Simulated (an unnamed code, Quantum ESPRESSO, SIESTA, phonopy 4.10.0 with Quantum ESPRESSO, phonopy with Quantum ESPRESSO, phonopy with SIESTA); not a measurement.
**LiBe (Pm-3m): bases and programs for finite displacements**

Wanted: supercells of LiBe (Pm-3m) of one size, with several sources of forces.

Calculated with Quantum ESPRESSO 7.5; DFT LDA, plane waves, GBRV ultrasoft pseudopotentials (first level).

## 1. Starting point

It takes space group Pm-3m (No. 221, cubic). The conventional cell has a = 2.811 Å, b = 2.811 Å, c = 2.811 Å, α = 90.00°, β = 90.00°, γ = 90.00°. Li has 8 Be at 2.43 Å nearest. Nearest to Be lie 8 Li at 2.43 Å. Farther neighbours are not listed.

Coordinates:

```cif
data_structure
_symmetry_space_group_name_H-M 'P 1'
_symmetry_Int_Tables_number 1
_cell_length_a 2.8112
_cell_length_b 2.8112
_cell_length_c 2.8112
_cell_angle_alpha 90.000
_cell_angle_beta 90.000
_cell_angle_gamma 90.000
_cell_volume 22.22
loop_
_atom_site_label
_atom_site_type_symbol
_atom_site_fract_x
_atom_site_fract_y
_atom_site_fract_z
_atom_site_occupancy
Li1 Li 0.00000 0.00000 0.00000 1
Be2 Be 0.50000 0.50000 0.50000 1
```

## 2. A probe with smearing

A cheap run with smearing and empty bands tells whether the crystal has a gap, which sets the smearing width and the k meshes later on.

This step: DFT LDA, scalar-relativistic, plane waves, PAW; PAW set soft_1 (unnamed code).

The input, input.yaml:

```yaml
crystal:
  lattice:
    - [2.811153, 0.0, 0.0]
    - [0.0, 2.811153, 0.0]
    - [0.0, 0.0, 2.811153]
  atoms:
    - { symbol: Li, position: [0.0, 0.0, 0.0] }
    - { symbol: Be, position: [0.5, 0.5, 0.5] }
kpoints:
  mp_grid: { grid: [6, 6, 6] }
hamiltonian:
  xc: lda
  pseudopotentials: { kind: paw, paw: { folder: soft_1 }, xc_functional: pbe }
scf:
  occupations: { method: gaussian, width: 0.1 }
output:
  forces: true
  stress: true
  eigenvalues: true
```

Command:

```console
> dft run input.yaml --threads 4 --pin off --max-ram 9216MiB --backend cpu --events-out ev --progress --plain --runs-dir out
```

Numbers of over 12 decimals in the logs are rounded to 6 here.

The log of the run:

```text
Engine: dft, aarch64-unknown-linux-gnu
Pseudopotentials: kind: paw
Pseudopotential: Li, paw, valence charge 3, recommended cutoff 420 eV (normal), soft_1/Li.paw
Pseudopotential: Be, paw, valence charge 2, recommended cutoff 420 eV (normal), soft_1/Be.paw
Functional definition: SPW92
  exchange = slater_x
  correlation = pw_c
Crystal: 2 atoms, lattice volume = 22.215 Å³
Basis set: ecut = 420 eV, 461 PW (Γ)
Bands: 7, of which v1, the nominal top of the filled ones, is band 3 counted from 1 (2 counted from 0)
Symmetry: 48 space group operations
Space group: Pm-3m (ITA 221), of the structure as read, at distance tolerance 2.8e-5 Å
k-points: 20 of 216
Non-local potential: Li, projectors of the file, l = 0: 3, l = 1: 2, l = 2: 1
Non-local potential: Be, projectors of the file, l = 0: 2, l = 1: 2, l = 2: 1
PAW form: soft (Blöchl's): semilocal exchange-correlation on the pseudo side does not see the compensation charge
[...]
E_aug_tail   = 0.000250  (compensation charges beyond the density's cutoff)
  E_ewald      = -119.114850
  E_core_change = 0.030287  (= ΣΔE_core)
  E_smearing   = -0.008349  (= −TS)
  E_closure    = 0.000000  (closes the sum)
  Σ components = -289.076293   (vs F -289.076293, Δ=0.00e0)
--- Forces (eV/Å), atoms counted from 1 ---
  atom   1  Li     0.00000000    -0.00000000    -0.00000000
  atom   2  Be     0.00000000    -0.00000000     0.00000000
  max |Σ_I F_I| component: 2.26e-31 eV/Å
--- Stress (GPa, compression-positive) ---
       -2.479611      -0.000000       0.000000
        0.000000      -2.479611       0.000000
        0.000000      -0.000000      -2.479611
  P = ⅓ Tr σ = -2.4796 GPa (-24.796 kbar)
--- Band table (eV; the first three rows and the last of 20) ---
  k-point 0: bands = ["-40.2770", "-2.9102", "9.5434", "9.5434", "9.5434", "14.2917", "14.2917"]
  k-point 1: bands = ["-40.2716", "-2.5623", "6.7407", "9.9901", "9.9901", "14.8136", "17.6299"]
  k-point 2: bands = ["-40.2608", "-1.5239", "3.3184", "11.2237", "11.2237", "16.3664", "18.1069"]
  k-point 19: bands = ["-40.2163", "5.8630", "5.8630", "5.8630", "8.4285", "8.4285", "8.4285"]
[key lines of the parts left out:]
SCF converged after 5 iterations
Free energy (F): -289.076293 eV
Fermi energy:    3.546006 eV
```

It took 0.8 s on 4 threads of Arm Neoverse V1, shared host; peak memory 0.23 GiB.

Numbers from this step:

```
pressure          : -2.480 GPa
volume per atom   : 11.11 Å³
gap on the k-mesh : 0 eV
```

No gap opens on this mesh, so smearing is kept; the start stands at -2.5 GPa.

## 3. The level's own cell, Quantum ESPRESSO LDA

A level has its own equilibrium cell, which is sought here; levels that aren't relaxed below take the first one's cell. Plane waves with GBRV ultrasoft potentials: the basis doesn't move with the atoms and converges with the cutoff.

This step: DFT LDA, plane waves, GBRV ultrasoft pseudopotentials (Quantum ESPRESSO 7.5).

The input, relax.py:

```python
import os
import numpy as np
from ase.io import read, write
from ase.calculators.espresso import Espresso, EspressoProfile
from ase.constraints import FixSymmetry
from ase.optimize import BFGS
from ase.filters import FrechetCellFilter

def calculator(label):
    return Espresso(profile=EspressoProfile(command='mpirun -n 4 pw.x -nk 4', pseudo_dir=os.path.abspath('pseudo')), directory=label,
                    pseudopotentials={'Li': 'Li.upf', 'Be': 'Be.upf'}, kpts=(14, 14, 14),
                    input_data=dict(ecutwfc=61.0, ecutrho=366.0, occupations='smearing', smearing='fd', degauss=0.00735, conv_thr=1e-10,
                                    mixing_beta=0.7, electron_maxstep=200, tprnfor=True, tstress=True))

atoms = read('POSCAR')
atoms.set_constraint(FixSymmetry(atoms, symprec=1e-3))
atoms.calc = calculator('relax')
opt = BFGS(FrechetCellFilter(atoms), trajectory='relax.traj')
if not opt.run(fmax=0.002, steps=80):
    raise RuntimeError('relaxation not converged')
print('cell', atoms.cell.cellpar().round(4), 'volume per atom', round(atoms.get_volume() / len(atoms), 4))
```

The input, POSCAR:

```
Li Be
 1.0000000000000000
     2.8111530000000000    0.0000000000000000    0.0000000000000000
     0.0000000000000000    2.8111530000000000    0.0000000000000000
     0.0000000000000000    0.0000000000000000    2.8111530000000000
 Li  Be 
   1   1
Direct
  0.0000000000000000  0.0000000000000000  0.0000000000000000
  0.5000000000000000  0.5000000000000000  0.5000000000000000
```

Command:

```console
> python relax.py
```

The log of the run:

```text
[clock times left out]
Step          Energy          fmax
BFGS:    0     -574.663971        0.185237
BFGS:    1     -574.665390        0.172293
BFGS:    2     -574.674107        0.008113
BFGS:    3     -574.674127        0.000589
cell [ 2.7606  2.7606  2.7606 90.     90.     90.    ] volume per atom 10.5193
```

Relaxation path:

```
step  energy less that of the first step (eV)  volume (Å³)
   1                                   0.0000        22.22
   2                                  -0.0014        22.13
   3                                  -0.0101        20.99
   4                                  -0.0102        21.04
```

```
conventional cell, symmetrised  before  after  change
                         a (Å)   2.811  2.761  -1.8 %
                         b (Å)   2.811  2.761  -1.8 %
                         c (Å)   2.811  2.761  -1.8 %
              volume (Å³/atom)   11.11  10.52  -5.3 %
```

Final coordinates:

```xyz
2
Lattice="2.7606 0.0000 0.0000 0.0000 2.7606 0.0000 0.0000 0.0000 2.7606" Properties=species:S:1:pos:R:3 pbc="T T T"
Li    0.0000    0.0000    0.0000
Be    1.3803    1.3803    1.3803
```

Worked out from the results:

| Item | Value |
| --- | --- |
| volume per atom | 10.52 Å³ |

The cutoff is raised for this step, since the stress converges more slowly than the forces and a low one would shrink the cell.

## 4. Forces on displaced supercells, Quantum ESPRESSO LDA (own cell)

Moving one atom of a 2×2×2 supercell by 0.01 Å and reading all forces gives a row of force constants; symmetry keeps the number of cells small.

The input, forces.py:

```python
import os
import numpy as np
from ase.io import read, write
from ase.calculators.espresso import Espresso, EspressoProfile
from glob import glob

def calculator(label):
    return Espresso(profile=EspressoProfile(command='mpirun -n 4 pw.x -nk 4', pseudo_dir=os.path.abspath('pseudo')), directory=label,
                    pseudopotentials={'Li': 'Li.upf', 'Be': 'Be.upf'}, kpts=(6, 6, 6),
                    input_data=dict(ecutwfc=45.0, ecutrho=270.0, occupations='smearing', smearing='fd', degauss=0.00735, conv_thr=1e-10,
                                    mixing_beta=0.7, electron_maxstep=200, tprnfor=True, tstress=False))

forces = []
for name in sorted(glob('POSCAR-*')):
    atoms = read(name, format='vasp')
    atoms.calc = calculator(name.replace('POSCAR', 'disp'))
    forces.append(atoms.get_forces())
    print(name, 'energy', round(atoms.get_potential_energy(), 6), 'eV  largest force', round(float(abs(forces[-1]).max()), 5), 'eV/A', flush=True)
np.save('forces.npy', np.array(forces))
```

The input, POSCAR:

```
Li Be
 1.0000000000000000
     2.7606107000000000    0.0000000000000000    0.0000000000000000
     0.0000000000000000    2.7606107000000000    0.0000000000000000
     0.0000000000000000    0.0000000000000000    2.7606107000000000
 Li  Be 
   1   1
Direct
  0.0000000000000000  0.0000000000000000  0.0000000000000000
  0.5000000000000000  0.5000000000000000  0.5000000000000000
```

The input, displace.py:

```python
import phonopy
from phonopy.interface.calculator import read_crystal_structure, write_supercells_with_displacements

cell, info = read_crystal_structure('POSCAR', interface_mode='vasp')
ph = phonopy.Phonopy(cell, supercell_matrix=[2, 2, 2], primitive_matrix='P')
ph.generate_displacements(distance=0.01)
write_supercells_with_displacements('vasp', ph.supercell, ph.supercells_with_displacements)
ph.save('phonopy_disp.yaml')
print(len(ph.supercells_with_displacements), 'displaced supercells of', len(ph.supercell), 'atoms')
```

Command:

```console
> python displace.py
> python forces.py
```

The log of the run:

```text
POSCAR-001 energy -4597.34328 eV  largest force 0.0541 eV/A
POSCAR-002 energy -4597.343397 eV  largest force 0.03671 eV/A
```

The largest force components lie between 0.037 and 0.054 eV/Å. The forces are taken at 45 Ry, well under the cutoff of the relaxation, so they carry a larger basis error.

## 5. From forces to phonons, Quantum ESPRESSO LDA (own cell)

Forces over shifts give the constants, symmetry fills in the rest, and the drift of the forces is removed so that the acoustic modes vanish at Γ. Only wavevectors that fit the supercell are exact.

The input, phonons.py:

```python
import numpy as np
import phonopy

ph = phonopy.load('phonopy_disp.yaml', produce_fc=False, is_nac=False)
f = np.load('forces.npy')
ph.forces = f - f.mean(axis=1, keepdims=True)
ph.produce_force_constants()
ph.symmetrize_force_constants()
ph.run_mesh([2, 2, 2], is_gamma_center=True)
for q, w, x in zip(ph.mesh.qpoints, ph.mesh.weights, ph.mesh.frequencies):
    print('q', np.round(q, 4), 'weight', w, 'THz', np.round(x, 3))
ph.run_mesh([15, 15, 15], is_gamma_center=True)
ph.run_thermal_properties(temperatures=[100, 300], cutoff_frequency=0.05)
for t, F, S, C in zip(*ph.thermal_properties.thermal_properties):
    print(f'T {t:.0f} K  F {F:.3f} kJ/mol  S {S:.3f} J/K/mol  Cv {C:.3f} J/K/mol')
```

Command:

```console
> python phonons.py
```

The log of the run:

```text
q [0. 0. 0.] weight 1 THz [-0.    -0.     0.    17.319 17.319 17.319]
q [-0.5  0.   0. ] weight 3 THz [ 3.797 12.16  12.16  13.27  13.27  13.664]
q [-0.5 -0.5  0. ] weight 3 THz [-3.142 -3.142 12.308 13.291 16.592 16.592]
q [-0.5 -0.5 -0.5] weight 1 THz [ 8.536  8.536  8.536 15.48  15.48  15.48 ]
T 100 K  F 12.770 kJ/mol  S 7.429 J/K/mol  Cv 10.903 J/K/mol
T 300 K  F 8.779 kJ/mol  S 32.613 J/K/mol  Cv 35.517 J/K/mol
```

Worked out from the results:

```
share of modes beyond 3i cm⁻¹ on the dense interpolated mesh       : 0.0469
lowest frequency on the path                                       : -104.8 cm⁻¹
highest optical zone-centre mode (no LO-TO term)                   : 577.7 cm⁻¹
lowest optical zone-centre mode                                    : 577.7 cm⁻¹
lowest mode on the q mesh (acoustic ones at the zone centre apart) : -104.8 cm⁻¹
```

No LO-TO term; unit eigenvectors of the mass-weighted matrix. The modes at Γ (shares of kinetic energy by element, %):

```
mode  frequency (cm⁻¹)  symmetry  Li %  Be %
   1               0.0       T1u    44    56
   2               0.0       T1u    44    56
   3               0.0       T1u    44    56
   4             577.7       T1u    56    44
   5             577.7       T1u    56    44
   6             577.7       T1u    56    44
```

Displacements in mode 4 (577.7 cm⁻¹), the largest set to 1:
```
Li1  0.00  0.00  1.00
Be2  0.00  0.00 -0.77
```

Frequencies (cm⁻¹) at each irreducible wavevector; negative means imaginary. Frequencies by wavevector:

```
 q (fractions)  star  mode 1  mode 2  mode 3  mode 4  mode 5  mode 6
         0 0 0     1       0       0       0   577.7   577.7   577.7
      -0.5 0 0     3   126.7   405.6   405.6   442.6   442.6   455.8
   -0.5 -0.5 0     3  -104.8  -104.8   410.6   443.3   553.4   553.4
-0.5 -0.5 -0.5     1   284.7   284.7   284.7   516.4   516.4   516.4
```

Phonopy, no LO-TO term. The phonon branches at the labelled points (cm⁻¹):

```
    point  branch 1  branch 2  branch 3  branch 4  branch 5  branch 6
        Γ         0         0         0       578       578       578
  halfway        92       235       235       520       540       540
        X       127       406       406       443       443       456
  halfway       -46       242       425       427       506       524
        M      -105      -105       411       443       553       553
  halfway       -83       306       307       458       511       557
        Γ         0         0         0       578       578       578
  halfway       212       212       316       472       527       527
        R       285       285       285       516       516       516
  halfway       108       269       354       466       509       538
        X       127       406       406       443       443       456
jump to R       285       285       285       516       516       516
  halfway       176       176       373       466       539       539
        M      -105      -105       411       443       553       553
```

The phonon branches as a text plot (rows in cm⁻¹):

```
    563 |***          *****************                        **
    535 |   **      *** **   ***    *  **  ***  *******    ****
    507 |   ***    **     *   *      *   *************    **
    478 |     *  ***       ***        * *         *** ***   **
    450 |      ****   *****            *             *****    * *
    421 |        *********                                    ***
    393 |      **         *                           ****
    364 |        *         *                        ** *    **
    336 |     *   *         *          *          **
    308 |                             * *       **    *    *
    279 |    *     *        **           * *******  **    *
    251 |                  * **      *   *****  * **       *
    222 |   *                 *         *        *
    194 |           *          *       *          *         *
    165 |  *              *    *    *                        *
    137 |      **    *          *     *            *     *
    108 |    **  **             *    *              *  **     *
     80 | * *            *         **                *
     52 |* *                     *                    *
     23 |**        *               *
     -5 |                        **
    -34 |             *         *
    -62 |           *        ***                               *
    -91 |            ********                                   *
         Γ      X      M          Γ            R        X|R     M
```

The phonon density of states has structure finer than the step of the table below, so its rows give means over 20 cm⁻¹, whole bins alone (the curve runs from -115 to 605 cm⁻¹). Peaks (cm⁻¹: height): Be -55.8: 0.00319, 66.4: 0.00616, 179.6: 0.00423, 261.0: 0.00889, 306.3: 0.0086, 338.0: 0.0116, 541.7: 0.0106; Li 460.2: 0.0211, 537.1: 0.0301.

Phonopy on the run's constants, 21x21x21 mesh, Gaussian sigma 5.1 cm-1. Phonon density of states against wavenumber; means over each step; values in 1/cm⁻¹/cell:

```
wavenumber (cm⁻¹)       Be       Li
             -100  0.00148   4.4e-4
              -80  0.00243   8.0e-4
              -60  0.00295   9.8e-4
              -40  0.00251   8.4e-4
              -20   8.9e-4   3.7e-4
                0   2.9e-4   1.4e-4
               20  0.00151   5.8e-4
               40  0.00248   9.1e-4
               60  0.00583  0.00175
               80  0.00505  0.00136
              100  0.00426  0.00116
              120  0.00369   9.3e-4
              140  0.00290  0.00101
              160  0.00308   9.2e-4
              180  0.00378  0.00125
              200  0.00387  0.00114
              220  0.00490  0.00154
              240  0.00600  0.00163
              260  0.00797  0.00226
              280  0.00646  0.00174
              300  0.00740  0.00189
              320  0.00739  0.00158
              340  0.00954  0.00226
              360  0.00596  0.00173
              380  0.00556  0.00171
              400  0.00491  0.00199
              420  0.00221  0.00262
              440  0.00316  0.00758
              460  0.00302   0.0195
              480  0.00319   0.0147
              500  0.00439   0.0151
              520  0.00611   0.0203
              540  0.00960   0.0271
              560  0.00459  0.00918
              580   6.4e-4   9.0e-4
```

The thermal lines of the log leave the imaginary modes out and are not taken as results.

The lowest mode on the 2×2×2 mesh, acoustic ones at Γ apart, is imaginary, 105i cm⁻¹.

## 6. Displaced cells, SIESTA LDA DZ

Strictly confined atomic orbitals (DZ) keep the basis small; forces then carry an error of the basis and a ripple from the real-space grid.

This step: DFT LDA, numerical atomic orbitals (DZ), PseudoDojo norm-conserving pseudopotentials converted to PSML (SIESTA 5.4.2).

The input, forces.py:

```python
import os
import numpy as np
from ase.io import read, write
from ase.units import Rydberg
from ase.calculators.siesta import Siesta
from ase.calculators.siesta.parameters import Species
from glob import glob

def calculator(label):
    return Siesta(label='siesta', directory=label, command='mpirun -n 4 siesta < PREFIX.fdf > PREFIX.out', xc='PW92', basis_set='DZ',
                  energy_shift=0.002 * Rydberg, mesh_cutoff=800 * Rydberg, spin='non-polarized', pseudo_path=os.path.abspath('pseudo'), symlink_pseudos=True,
                  species=[Species(symbol=e, basis_set='DZ', pseudopotential=e + '.psml') for e in ['Li', 'Be']],
                  fdf_arguments={'kgrid.MonkhorstPack': ['7 0 0 0.0', '0 7 0 0.0', '0 0 7 0.0'], 'SCF.DM.Tolerance': 1e-6, 'MaxSCFIterations': 200, 'SCF.MustConverge': True,
                                 'ElectronicTemperature': '0.1 eV', 'SCF.Mixer.Weight': 0.2, 'SCF.Mixer.History': 8, 'Diag.ParallelOverK': True, 'PAO.Polarization.NonPerturbative': True,
                                 'Grid.CellSampling': ['0.5 0.5 0.0', '0.5 0.0 0.5', '0.0 0.5 0.5']})

forces = []
for name in sorted(glob('POSCAR-*')):
    atoms = read(name, format='vasp')
    atoms.calc = calculator(name.replace('POSCAR', 'disp'))
    forces.append(atoms.get_forces())
    print(name, 'energy', round(atoms.get_potential_energy(), 6), 'eV  largest force', round(float(abs(forces[-1]).max()), 5), 'eV/A', flush=True)
np.save('forces.npy', np.array(forces))
```

POSCAR is that of step 4.

displace.py is that of step 4.

Command:

```console
> python displace.py
> python forces.py
```

The log of the run:

```text
POSCAR-001 energy -4513.916481 eV  largest force 0.09223 eV/A
POSCAR-002 energy -4513.916457 eV  largest force 0.0978 eV/A
```

Worked out from the results:

```yaml
net_force_left_over_by_displaced_cell: 2.20e-4, 8.00e-5 eV/Å
```

The largest force components lie between 0.092 and 0.098 eV/Å.

(Continued in part 2 of 3.)

[Host names and launcher messages were left out of these logs when they were recorded.]

[Logs are printed without paths, hosts, clocks, repeated set-up lines and the standing remarks that a program may print on its own settings, such as how far it seeks lower states.]

[Hosts, paths, dates, database ids (printed as entryN), source tags and the programs' standing remarks are cut or masked in the printed files.]
